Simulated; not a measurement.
# Charge state 0 of V_S in Li2S (Fm-3m), part 2 of 2

Wanted: the geometry of V_S at charge 0 in Li2S (Fm-3m), and the states that it brings. We take a cell of 384 host atoms with 1 S taken out.

Plane-wave PAW DFT, r2SCAN; relaxation and single points of a defect supercell.

So far: Starting point; The atoms on their starting sites, r2SCAN; Geometry.

## 4. Levels and charges at this geometry

Level of this step: plane-wave PAW DFT, r2SCAN; single point of a supercell.

The energy is taken again at one point at (¼, ¼, ¼), on the same structure. This run also reports how far each state near the gap is spread.

The sampling is now one point at (¼, ¼, ¼).

q0.quarter/input.yaml reads:

```yaml
crystal:
  checkpoint: "../q0.relax.run"
  host: checkpoint
basis:
  ecutwfc: 500
  xc_grid: 2
hamiltonian:
  xc: r2scan
kpoints:
  mp_grid: { grid: [1, 1, 1], shift: [0.25, 0.25, 0.25] }
scf:
  occupations: { method: fermi_dirac, width: 0.01 }
  max_iter: 80
output:
  forces: true
  charged_corrections:
    epsilon: 3.95
    static_epsilon: 7.68
    defect_position: [0.5, 0.5, 0.5]
  eigenvalues: true
  eigenstates: { localisation: true }
checkpoint:
  read: "../q0.relax.run"
  write: "../q0.quarter.run"
  compress: false
  write_wavefunctions: false
  write_every: 100000
```

Launch:

```sh
dft run input.yaml --threads 32 --pin off --max-ram 84787MiB --backend cuda --events-out ev --progress --plain --runs-dir out --max-vram 78GiB
```

Numbers of over 12 decimals in the logs are rounded to 6 here.

Output:

```text
[...]
crystal.checkpoint: the structure is that of <dir>, a `relax` run, at its step 4: its result, under r2scan at a charge of 0 e; 383 atoms read, 0 with a starting moment; crystal.structure_sha256 for this input is
[...]
GPU FFT provider: cuFFT
GPU libraries: cuBLAS 13.8.1, cuFFT 12.4.0, cuSOLVER 12.3.2
[...]
Crystal: 383 atoms, lattice volume = 5896.726 Å³
Basis set: ecut = 500 eV, 149909 PW (Γ), exchange–correlation on 288×288×288 points (8 copies of the dense FFT grid, shifted against one another)
Bands: 1148, of which v1, the nominal top of the filled ones, is band 765 counted from 1 (764 counted from 0)
Symmetry: 1 space group operations
[...]
k-points: 1
[...]
GPU buffer pool allocated for 2985984 grid points (all kernels)
[...]
GPU projectors: on the FFT box's points about the atoms, with room for 2924048 of them (8 bands a pass); [...]
[...]
SCF iter   4: F=-168127.759884 eV  HF=-168127.759884 eV  |Δ(HF+E_count)|=   4.72e-8  Δρ=4.35e-7  dr2=2.06e-8  dr2_τ=3.28e-10  Hψ=7399
SCF 1 converged in 4 iterations: F = -168127.759884 eV  dr2 = 2.06e-8
[...]
SCF converged after 4 iterations
Free energy (F): -168127.759884 eV
[...]
Internal energy: -168127.759884 eV  (E = F + TS)
E sigma→0 (E₀):  -168127.759884 eV
Fermi energy:    5.367587 eV
[...]
--- Forces (eV/Å), atoms counted from 1 ---
  atom   1  Li     0.00016075    -0.00098403     0.00159569
  atom   2  Li    -0.00012256     0.00084625     0.00508138
  [... 4 atoms left out ...]
  [... 377 more lines of this table ...]
  max |Σ_I F_I| component: 1.04e-2 eV/Å
--- Band table (eV) ---
[...]
```

Wall time 22 s (1 × NVIDIA GB200 with 32 threads of Arm Neoverse V2, shared host); peak memory 6 GiB.

Under r2SCAN at one point at (¼, ¼, ¼) the largest force component on this structure is 0.01 eV/Å.

From eigenstates.tsv, first k-point; energies on the run's zero. The participation number counts the atoms that a state is spread over, of 383; bands count from 0.

| spin | band | energy (eV) | occupation | participation | largest share on | share |
| --- | --- | --- | --- | --- | --- | --- |
| both | 759 | 1.974 | 2.00 | 150.3 | S129 | 0.01 |
| both | 760 | 1.974 | 2.00 | 154.9 | S188 | 0.01 |
| both | 761 | 1.974 | 2.00 | 157.9 | S240 | 0.01 |
| both | 762 | 1.975 | 2.00 | 149.7 | S136 | 0.01 |
| both | 763 | 1.975 | 2.00 | 153.7 | S184 | 0.01 |
| both | 764 | 4.353 | 2.00 | 11.8 | Li16 | 0.10 |
| both | 765 | 6.393 | 0.00 | 302.9 | Li338 | 0.01 |
| both | 766 | 6.394 | 0.00 | 290.4 | Li16 | 0.01 |
| both | 767 | 6.394 | 0.00 | 265.9 | Li305 | 0.01 |
| both | 768 | 6.437 | 0.00 | 311.6 | Li202 | 0.01 |
| both | 769 | 6.437 | 0.00 | 277.1 | Li171 | 0.01 |

Under r2SCAN at one point at (¼, ¼, ¼), the highest filled state is spread over 12 of 383 atoms, and the lowest empty one, 2.04 eV above it, is spread over 303 of 383 atoms.

## 5. Single point

Defect states can disperse in a cell of this size, so the energy is taken again at a 2×2×2 shifted mesh, on the relaxed structure.

The sampling is now a 2×2×2 shifted mesh.

q0.mesh/input.yaml reads:

```yaml
crystal:
  checkpoint: "../q0.relax.run"
  host: checkpoint
basis:
  ecutwfc: 500
  xc_grid: 2
hamiltonian:
  xc: r2scan
kpoints:
  mp_grid: { grid: [2, 2, 2], shift: [0.5, 0.5, 0.5] }
scf:
  occupations: { method: fermi_dirac, width: 0.01 }
  max_iter: 80
output:
  forces: true
  charged_corrections:
    epsilon: 3.95
    static_epsilon: 7.68
    defect_position: [0.5, 0.5, 0.5]
  eigenvalues: true
checkpoint:
  read: "../q0.relax.run"
  write: "../q0.mesh.run"
  compress: false
  write_wavefunctions: false
  write_every: 100000
```

Output:

```text
[...]
GPU FFT provider: cuFFT
GPU libraries: cuBLAS 13.8.1, cuFFT 12.4.0, cuSOLVER 12.3.2
[...]
Crystal: 383 atoms, lattice volume = 5896.726 Å³
Basis set: ecut = 500 eV, 149909 PW (Γ), exchange–correlation on 288×288×288 points (8 copies of the dense FFT grid, shifted against one another)
Bands: 1148, of which v1, the nominal top of the filled ones, is band 765 counted from 1 (764 counted from 0)
Symmetry: 1 space group operations
[...]
k-points: 4 of 8 (time reversal used)
[...]
GPU buffer pool allocated for 2985984 grid points (all kernels)
[...]
SCF iter   4: F=-168127.761164 eV  HF=-168127.761164 eV  |Δ(HF+E_count)|=   2.96e-8  Δρ=3.54e-7  dr2=1.41e-8  dr2_τ=2.30e-10  Hψ=31328
SCF 1 converged in 4 iterations: F = -168127.761164 eV  dr2 = 1.41e-8
[...]
SCF converged after 4 iterations
Free energy (F): -168127.761164 eV
[...]
Internal energy: -168127.761164 eV  (E = F + TS)
E sigma→0 (E₀):  -168127.761164 eV
Fermi energy:    5.211772 eV
[...]
--- Forces (eV/Å), atoms counted from 1 ---
  atom   1  Li     0.00015756    -0.00098725     0.00157890
  atom   2  Li    -0.00012573     0.00082951     0.00507815
  [... 4 atoms left out ...]
  [... 377 more lines of this table ...]
  max |Σ_I F_I| component: 1.04e-2 eV/Å
--- Band table (eV) ---
[...]
```

Run time: 53 s. Hardware: 1 × NVIDIA GB200 with 32 threads; peak memory 2.9 GiB.

Under r2SCAN at a 2×2×2 shifted mesh the largest force component on this structure is 0.01 eV/Å. Filled and empty levels lie 1.72 eV apart.

## 6. What came out

| Item | Value |
| --- | --- |
| charge | 0 |
| total moment | none, the run has no spin polarisation |
| energy gained in the first finished relaxation of this state as set up | 2.04 eV, from the randomly displaced start |
| largest displacement from the ideal sites | 0.01 Å |
| atoms nearest to the centre | Li 2.47, Li 2.47, Li 2.47, Li 2.47, Li 2.47, Li 2.47, Li 2.47, Li 2.48 Å |
| highest filled state at the first k-point | spread over 12 of 383 atoms |
| lowest empty state at the first k-point | 2.04 eV above it, spread over 303 of 383 atoms |

At charge 0 the cell relaxes by 2.04 eV from its start (a figure that depends in part on that start) in its first finished relaxation; after the last one (r2SCAN) atoms stand up to 0.01 Å from the ideal sites; at the first k-point the highest filled state is spread over 12 of 383 atoms and the lowest empty one lies 2.04 eV above it. place-levels (r2SCAN) holds charge 0 at 0 μB, and puts (+1/0) at 2.41 eV above the valence top, with a gap of 3.87 eV. Counted from the ideal sites, the relaxation gains 0.00 eV. Under r2SCAN, the energy fell by 2.041 eV from the randomly displaced start; against the sites as typed, Li260 ends farthest off, by 0.01 Å, once the mean shift is taken out. What this leaves open: r2SCAN makes the gap too small and tends to spread out bound carriers.

[Logs are printed without paths, hosts, clocks, repeated set-up lines and the standing remarks that a program may print on its own settings, such as how far it seeks lower states.]

[Hosts, paths, dates, database ids (printed as entryN), source tags and the programs' standing remarks are cut or masked in the printed files.]

[A defect's name tells the site on which it was built; relaxed atoms can leave that site.]

[For some hosts the program warned that the k-mesh of the response run may be too coarse for force constants and the static dielectric constant; such warnings are not shown here.]
